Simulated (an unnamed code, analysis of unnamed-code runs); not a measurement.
## The vacancy V_Br in LiBr (Fm-3m) at charge 0

Aim: the structure, spin and electronic states of V_Br in LiBr (Fm-3m) with charge 0. The model is a cell of 54 host atoms with 1 Br taken out.

Method: plane-wave PAW DFT, LDA; relaxation and single points of a defect supercell, in the unnamed code.

### 1. Set-up

The cell holds 53 atoms: 27 Li and 26 Br. Cell: a = 11.265 Å, b = 11.265 Å, c = 11.265 Å, α = 60.0°, β = 60.0°, γ = 60.0°. It derives from LiBr (space group Fm-3m). Nearest the centre at fractional (0.500, 0.500, 0.500): Li28 at 2.66 Å, Li32 at 2.66 Å, Li44 at 2.66 Å, Li34 at 2.66 Å, Li50 at 2.66 Å, Li46 at 2.66 Å, Br12 at 3.75 Å, Br16 at 3.75 Å.

As a file:

```xyz
53
Lattice="0.0000 7.9654 7.9654 7.9654 0.0000 7.9654 7.9654 7.9654 0.0000" Properties=species:S:1:pos:R:3 pbc="T T T"
Li    0.0000    0.0000    0.0000
Br    2.6551    2.6551    2.6551
Li    2.6551    2.6551    0.0000
Br    5.3103    5.3103    2.6551
Li    5.3103    5.3103    0.0000
Br    7.9654    7.9654    2.6551
Li    2.6551    0.0000    2.6551
Br    5.3103    2.6551    5.3103
Li    5.3103    2.6551    2.6551
Br    7.9654    5.3103    5.3103
Li    7.9654    5.3103    2.6551
Br   10.6205    7.9654    5.3103
Li    5.3103    0.0000    5.3103
Br    7.9654    2.6551    7.9654
Li    7.9654    2.6551    5.3103
Br   10.6205    5.3103    7.9654
Li   10.6205    5.3103    5.3103
Br   13.2757    7.9654    7.9654
Li    0.0000    2.6551    2.6551
Br    2.6551    5.3103    5.3103
Li    2.6551    5.3103    2.6551
Br    5.3103    7.9654    5.3103
Li    5.3103    7.9654    2.6551
Br    7.9654   10.6205    5.3103
Li    2.6551    2.6551    5.3103
Br    5.3103    5.3103    7.9654
Li    5.3103    5.3103    5.3103
Li    7.9654    7.9654    5.3103
Br   10.6205   10.6205    7.9654
Li    5.3103    2.6551    7.9654
Br    7.9654    5.3103   10.6205
Li    7.9654    5.3103    7.9654
Br   10.6205    7.9654   10.6205
Li   10.6205    7.9654    7.9654
Br   13.2757   10.6205   10.6205
Li    0.0000    5.3103    5.3103
Br    2.6551    7.9654    7.9654
Li    2.6551    7.9654    5.3103
Br    5.3103   10.6205    7.9654
Li    5.3103   10.6205    5.3103
Br    7.9654   13.2757    7.9654
Li    2.6551    5.3103    7.9654
Br    5.3103    7.9654   10.6205
Li    5.3103    7.9654    7.9654
Br    7.9654   10.6205   10.6205
Li    7.9654   10.6205    7.9654
Br   10.6205   13.2757   10.6205
Li    5.3103    5.3103   10.6205
Br    7.9654    7.9654   13.2757
Li    7.9654    7.9654   10.6205
Br   10.6205   10.6205   13.2757
Li   10.6205   10.6205   10.6205
Br   13.2757   13.2757   13.2757
```

Known beforehand: the electronic dielectric constant, 3.56, and the static one, 12.63, from a response run on this crystal (DFPT, PBEsol) at that run's own cell.

The cell's shortest repeat is 11.3 Å.

Spin is on, and the cell's moment is fixed at 1 μB.

### 2. Geometry, LDA

Each atom starts 0.05 Å or so off its site in a random direction: a symmetric start keeps its symmetry, and would miss off-centre moves and Jahn–Teller distortions. Forces are taken at the zone centre alone. The electron count is odd, so at least one spin is unpaired; this run locks the moment at 1 μB.

The input, q0_M1.relax_smeared/input.yaml:

```yaml
crystal:
  lattice:
    - [0.0, 2.65513697, 2.65513697]
    - [2.65513697, 0.0, 2.65513697]
    - [2.65513697, 2.65513697, 0.0]
  atoms:
    - { symbol: Li, position: [0.0, 0.0, 0.0] }
    - { symbol: Br, position: [0.5, 0.5, 0.5] }
  supercell: [3, 3, 3]
  defects: [{ vacancy: 27 }]
basis:
  ecutwfc: 420
  xc_grid: 2
hamiltonian:
  xc: lda
kpoints:
  mp_grid: { grid: [1, 1, 1] }
magnetization:
  spin_polarized: true
  initial_magnetization: 1
  spin_locking: { lock_magnetization: hard }
scf:
  occupations: { method: fermi_dirac, width: 0.01 }
  max_iter: 80
output:
  forces: true
  charged_corrections: { epsilon: 3.56, static_epsilon: 12.63 }
relax:
  f_tol: 0.01
  max_steps: 80
  random_displacement: { amplitude: 0.05, seed: 7 }
checkpoint:
  write: "../q0_M1.relax_smeared.run"
  compress: false
  write_wavefunctions: true
  write_every: 100000
```

The run is started by

```
dft run input.yaml --threads 4 --pin off --max-ram 7536MiB --backend cpu --events-out ev --progress --plain --runs-dir out
```

Numbers of over 12 decimals in the logs are rounded to 6 here.

What it wrote:

```text
[... repeated set-up lines and file paths are left out, and long positions are rounded to six places ...]
Engine: dft, aarch64-unknown-linux-gnu
Pseudopotentials: kind: paw
Pseudopotential: Li, paw, valence charge 3, recommended cutoff 420 eV (normal), Li.paw
Pseudopotential: Br, paw, valence charge 7, recommended cutoff 420 eV (normal), Br.paw
Functional definition: SPW92
  exchange = slater_x
  correlation = pw_c
Crystal: 53 atoms, lattice volume = 1010.775 Å³
Basis set: ecut = 420 eV, 19795 PW (Γ), exchange–correlation on 160×160×160 points (8 copies of the dense FFT grid, shifted against one another)
Bands: 185, of which v1, the nominal top of the filled ones, is band 132 counted from 1 (131 counted from 0)
Symmetry: 1 space group operations
k-points: 1
Non-local potential: Li, projectors of the file, l = 0: 3, l = 1: 2, l = 2: 1
Non-local potential: Br, projectors of the file, l = 0: 2, l = 1: 2, l = 2: 2
PAW form: soft (Blöchl's): semilocal exchange-correlation on the pseudo side does not see the compensation charge
PAW frozen core: Br, regenerated for the run's functional, and the local potential with it (the file was generated under x = pbe(κ = 0.804, μ = 0.219515), c = pbe(β = 0.066725))
PAW one-centre angular grid: Li, 110 points (default); XC on 64 Gauss nodes
PAW one-centre angular grid: Br, 110 points (default); XC on 64 Gauss nodes
Initial density: superposition of atomic densities (chi_scale 0.1, normalization cell, long waves kept (reshape's long-wave potential 0.15 eV rms))
Starting moments: Σ|m| = 1 μB on 53 of 53 sites
Initial wavefunctions: pseudopotential atomic-orbital guess
Functional: x = slater, c = lda
iter 1 solved again at ethr=1.69e-3 eV; its pass at ethr=3.10e-3 eV (dr2=4.45e0 eV) is discarded
SCF iter   1: F=—  HF=-75565.080093 eV  |F-HF|=—  |Δ(HF+E_count)|=         —  Δρ=1.19e-2 (↑9.56e-3 ↓1.19e-2)  dr2=4.47e0  dr2_m=4.30e-2  M=1.000 μB ∫|m|=1.006 μB  β_m=0.30  ethr=1.69e-3  ⟨swp⟩=9.0  Hψ=2926  notcnv=0  defer=4
preconditioner: auto → Resta (q_TF=auto, 2.180 Å⁻¹)  ε∞=3.2  [insulator: Δε(μ)=2.076 eV  Ē_g=11.476 eV  σ=0.010 eV  W_gap=1.00  n_scr=168 (ndim 8)  ℏωp=16.9 eV  f_vac=0.000  D(μ)=0.00/eV (n_scr^D=0)  ε∞_Penn≈3.2]
spin=Collinear: Resta preconditioning applied to the charge; magnetization (m = ρ↑ − ρ↓) channel mixes plain (no charge-response kernel on spin).
SCF iter   2: F=—  HF=-75564.545204 eV  |F-HF|=—  |Δ(HF+E_count)|=   5.35e-1  Δρ=8.75e-3 (↑7.13e-3 ↓8.75e-3)  dr2=2.48e0  dr2_m=2.21e-2  M=1.000 μB ∫|m|=1.007 μB  β_m=0.65  ethr=1.69e-3  ⟨swp⟩=2.0  Hψ=428  notcnv=0  defer=38
SCF iter   3: F=—  HF=-75563.803652 eV  |F-HF|=—  |Δ(HF+E_count)|=   7.42e-1  Δρ=8.08e-4 (↑7.83e-4 ↓8.08e-4)  dr2=3.41e-2  dr2_m=5.34e-5  M=1.000 μB ∫|m|=1.033 μB  β_m=0.82  ethr=9.43e-4  ⟨swp⟩=2.5  Hψ=463  notcnv=0  defer=74
SCF iter   4: F=—  HF=-75563.808382 eV  |F-HF|=—  |Δ(HF+E_count)|=   4.73e-3  Δρ=1.94e-4 (↑1.92e-4 ↓1.94e-4)  dr2=1.83e-3  dr2_m=4.60e-6  M=1.000 μB ∫|m|=1.033 μB  β_m=0.83  ethr=1.30e-5  ⟨swp⟩=3.5  Hψ=655  notcnv=0  defer=90
SCF iter   5: F=—  HF=-75563.810335 eV  |F-HF|=—  |Δ(HF+E_count)|=   1.95e-3  Δρ=6.29e-5 (↑5.28e-5 ↓6.29e-5)  dr2=1.39e-4  dr2_m=1.41e-6  M=1.000 μB ∫|m|=1.032 μB  β_m=0.91  ethr=6.96e-7  ⟨swp⟩=2.5  Hψ=493  notcnv=0  defer=90
SCF iter   6: F=—  HF=-75563.810438 eV  |F-HF|=—  |Δ(HF+E_count)|=   1.04e-4  Δρ=7.65e-6 (↑6.90e-6 ↓7.65e-6)  dr2=4.76e-6  dr2_m=1.78e-8  M=1.000 μB ∫|m|=1.032 μB  β_m=0.96  ethr=5.30e-8  ⟨swp⟩=2.0  Hψ=483  notcnv=0  defer=90
SCF iter   7: F=-75563.810439 eV  HF=-75563.810439 eV  |F-HF|=3.28e-7  |Δ(HF+E_count)|=   7.20e-7  Δρ=2.06e-6 (↑2.00e-6 ↓2.06e-6)  dr2=5.35e-7  dr2_m=2.62e-10  M=1.000 μB ∫|m|=1.032 μB  ethr=9.51e-10  ⟨swp⟩=4.5  Hψ=1062  notcnv=0
SCF 1 converged in 7 iterations: F = -75563.810439 eV  dr2 = 5.35e-7
  greatest PAW one-centre occupation: 1.000 electrons in one spin orbital (limit 2), on the Li atom at site 2 (counted from 0), in its partial waves of l = 0
relax step   1: F+E_penalty+E_count = -75563.81043876 eV  Δ(F+E_penalty+E_count) = +0.000e0 eV  max|allowed force component| = 1.934e-1 eV/Å  Δτ_max = 0.0000 Å  (7 SCF iters, dr2 threshold 2.50e-6 eV, accepted)
[... the SCF cycles and remarks between the steps are left out from here to the last step ...]
relax step   2: F+E_penalty+E_count = -75563.83435777 eV  Δ(F+E_penalty+E_count) = -2.392e-2 eV  max|allowed force component| = 2.191e-1 eV/Å  Δτ_max = 0.1268 Å  (6 SCF iters, dr2 threshold 2.34e-6 eV, accepted)
relax step   3: F+E_penalty+E_count = -75563.95255037 eV  Δ(F+E_penalty+E_count) = -1.182e-1 eV  max|allowed force component| = 6.717e-3 eV/Å  Δτ_max = 0.0715 Å  (5 SCF iters, dr2 threshold 3.00e-6 eV, accepted)
iter 1 solved again at ethr=3.88e-10 eV; its pass at ethr=3.10e-3 eV (dr2=1.02e-6 eV) is discarded
SCF iter   1: F=—  HF=-75563.952550 eV  |F-HF|=—  |Δ(HF+E_count)|=         —  Δρ=5.42e-6 (↑5.42e-6 ↓5.37e-6)  dr2=1.02e-6  dr2_m=2.95e-9  M=1.000 μB ∫|m|=1.033 μB  β_m=0.30  ethr=3.88e-10  ⟨swp⟩=1.0  Hψ=1028  notcnv=0  defer=90
SCF iter   2: F=—  HF=-75563.952550 eV  |F-HF|=—  |Δ(HF+E_count)|=   9.37e-8  Δρ=4.08e-6 (↑4.08e-6 ↓4.05e-6)  dr2=6.18e-7  dr2_m=1.65e-9  M=1.000 μB ∫|m|=1.033 μB  β_m=0.65  ethr=3.88e-10  ⟨swp⟩=1.0  Hψ=280  notcnv=0  defer=90
SCF iter   3: F=-75563.952550 eV  HF=-75563.952551 eV  |F-HF|=4.82e-9  |Δ(HF+E_count)|=   1.28e-7  Δρ=3.84e-7 (↑3.83e-7 ↓3.84e-7)  dr2=1.17e-8  dr2_m=1.03e-11  M=1.000 μB ∫|m|=1.033 μB  ethr=3.80e-11  ⟨swp⟩=2.0  Hψ=1047  notcnv=0
SCF 4 converged in 3 iterations: F = -75563.952550 eV  dr2 = 1.17e-8
relax step   4: F+E_penalty+E_count = -75563.95255050 eV  Δ(F+E_penalty+E_count) = -1.245e-7 eV  max|allowed force component| = 6.724e-3 eV/Å  Δτ_max = 0.0000 Å  (3 SCF iters, accepted)
NSCF: frozen V_eff on 1 k-points
the band table was solved once a step of the walk had ended and its energy, with any forces and stress, was formed, with the checks that follow a solve (2080 applications of the Hamiltonian). They found nothing against the state; [...]
SCF converged after 3 iterations
Magnetization: 1.0000 μB (132.0000 up, 131.0000 down)
Absolute magnetization: 1.0352 μB (∫|ρ↑−ρ↓|, with the PAW one-centre terms)
Spin contamination: 0.0010 ħ² per cell (⟨S²⟩ above its minimum at these occupations)
Per-site moments (μB) at R_I (Å): [(0.000237179, 1.093720), (0.000240497, 1.094581), (0.00249302, 1.094710), [... 50 left out ...]
Free energy (F): -75563.952550 eV
Harris-Foulkes:  -75563.952551 eV  (|F-HF|=4.82e-9)
Internal energy: -75563.952550 eV  (E = F + TS)
E sigma→0 (E₀):  -75563.952550 eV
Fermi energy:    6.269583 (↑ 6.866028, ↓ 4.575865) eV
--- Per-component energies (eV) ---
  E_band       = -2595.079676
  E_kinetic    = 4121.171417
  E_local      = -8135.620093  (includes V_loc(G=0)·N_el)
  E_nonlocal   = 981.218553
  E_hartree    = 2104.383973
  E_xc         = -7115.933344
  E_vxc        = -3146.503282  (∫ρ·V_xc dr)
  E_paw        = -56676.081046  (= ΣΔE_a)
  E_vpaw       = -624.114230  (= ΣTr[D̂ρ^β])
  E_aug_tail   = -0.000096  (compensation charges beyond the density's cutoff)
  E_ewald      = -10848.461207
  E_core_change = 5.369294  (= ΣΔE_core)
  E_smearing   = -0.000000  (= −TS)
  E_closure    = -0.000000  (closes the sum)
  Σ components = -75563.952550   (vs F -75563.952550, Δ=0.00e0)
--- Forces (eV/Å), atoms counted from 1 ---
  atom   1  Li     0.00030854     0.00156573     0.00565553
  atom   2  Br     0.00043841    -0.00116047    -0.00052476
  [... 9 atoms left out ...]
  atom  12  Br    -0.00101255    -0.00298810    -0.00202339
  [... 3 atoms left out ...]
  atom  16  Br     0.00165802    -0.00333751     0.00011744
  [... 11 atoms left out ...]
  atom  28  Li     0.00343594    -0.00049562     0.00358562
  atom  29  Br     0.00318441    -0.00014294     0.00271052
  [... 1 atom left out ...]
  atom  31  Br    -0.00144645    -0.00088291    -0.00032239
  atom  32  Li     0.00067792     0.00179574    -0.00349290
  [... 1 atom left out ...]
  atom  34  Li    -0.00347662    -0.00085357    -0.00213645
  [... 9 atoms left out ...]
  atom  44  Li     0.00060926     0.00055816    -0.00277613
  [... 1 atom left out ...]
  atom  46  Li    -0.00112942     0.00117339    -0.00244572
  [... 3 atoms left out ...]
  atom  50  Li    -0.00010071    -0.00040146     0.00255460
  [... 3 atoms left out ...]
  max |Σ_I F_I| component: 1.01e-5 eV/Å
--- Band table (eV) ---
  k-point 0 ↑: bands = ["-40.7167", "-40.7150", "-40.7146", "-40.7140", [... 177 left out ...] "11.2922", "11.2935", "11.3764", "12.1019"]
  k-point 0 ↓: bands = ["-40.7163", "-40.7148", "-40.7145", "-40.7139", [... 177 left out ...] "11.3465", "11.3478", "11.5902", "12.1065"]
--- Relaxed structure (4 steps of the walk, 4 accepted, 0 SCFs on fresh bases) ---
  F+E_penalty+E_count = -75563.95255050 eV   max|allowed force component| = 6.724e-3 eV/Å
  atoms:
    - { symbol: Li, position: [-0.001310, 0.000208, 0.000199] }
    - { symbol: Br, position: [0.166029, 0.166900, 0.166746] }
    [... 9 atoms left out ...]
    - { symbol: Br, position: [0.167694, 0.500397, 0.831747] }
    [... 3 atoms left out ...]
    - { symbol: Br, position: [0.167584, 0.832223, 0.500176] }
    [... 11 atoms left out ...]
    - { symbol: Li, position: [0.332105, 0.333273, 0.666971] }
    - { symbol: Br, position: [0.499223, 0.500283, 0.831559] }
    [... 1 atom left out ...]
    - { symbol: Br, position: [0.499104, 0.832323, 0.168514] }
    - { symbol: Li, position: [0.332259, 0.667865, 0.333021] }
    [... 1 atom left out ...]
    - { symbol: Li, position: [0.332116, 0.667629, 0.667034] }
    [... 9 atoms left out ...]
    - { symbol: Li, position: [0.666480, 0.333719, 0.333021] }
    [... 1 atom left out ...]
    - { symbol: Li, position: [0.665891, 0.333917, 0.666421] }
    [... 3 atoms left out ...]
    - { symbol: Li, position: [0.665657, 0.666839, 0.333487] }
    [... 3 atoms left out ...]
```

Run time: 30 s. Hardware: 4 threads of Arm Neoverse V1, shared host; peak memory 1.4 GiB; 2 min of CPU time.

Relaxation path:

```
step  energy less that of the first step (eV)  largest force component (eV/Å)
   1                                   0.0000                          0.1934
   2                                  -0.0239                          0.2191
   3                                  -0.1421                          0.0067
   4                                  -0.1421                          0.0067
```

The atoms that moved most (Å, from the sites as typed, ahead of the random displacement, the mean shift of all atoms taken out):

```
atom      dx      dy      dz  length
Br33  -0.017   0.000  -0.015   0.022
Br29  -0.016  -0.015  -0.002   0.022
Br45  -0.003  -0.015  -0.014   0.021
Br24  -0.002  -0.015   0.013   0.020
Br22   0.012   0.002   0.016   0.020
Br10   0.002   0.012   0.015   0.020
Br12  -0.014   0.001   0.014   0.020
Br26   0.013   0.014   0.000   0.019
```

The largest force component ends at 0.0067 eV/Å, within the tolerance of 0.01 eV/Å. The energy fell by 0.14 eV, counted from the randomly displaced start.

The atoms nearest to the centre after the run:

```
atom  distance (Å)
Li46         2.647
Li50         2.648
Li44         2.655
Li28         2.665
Li34         2.666
Li32         2.666
Br45         3.729
Br39         3.731
Br29         3.732
Br24         3.732
Br43         3.733
Br22         3.733
Br33         3.734
Br26         3.736
Br31         3.739
Br12         3.740
```

(Continued in part 2 of 2.)

[Logs are printed without paths, hosts, clocks, repeated set-up lines and the standing remarks that a program may print on its own settings, such as how far it seeks lower states.]

[Hosts, paths, dates, database ids (printed as entryN), source tags and the programs' standing remarks are cut or masked in the printed files.]

[A defect's name tells the site on which it was built; relaxed atoms can leave that site.]

[For some hosts the program warned that the k-mesh of the response run may be too coarse for force constants and the static dielectric constant; such warnings are not shown here.]
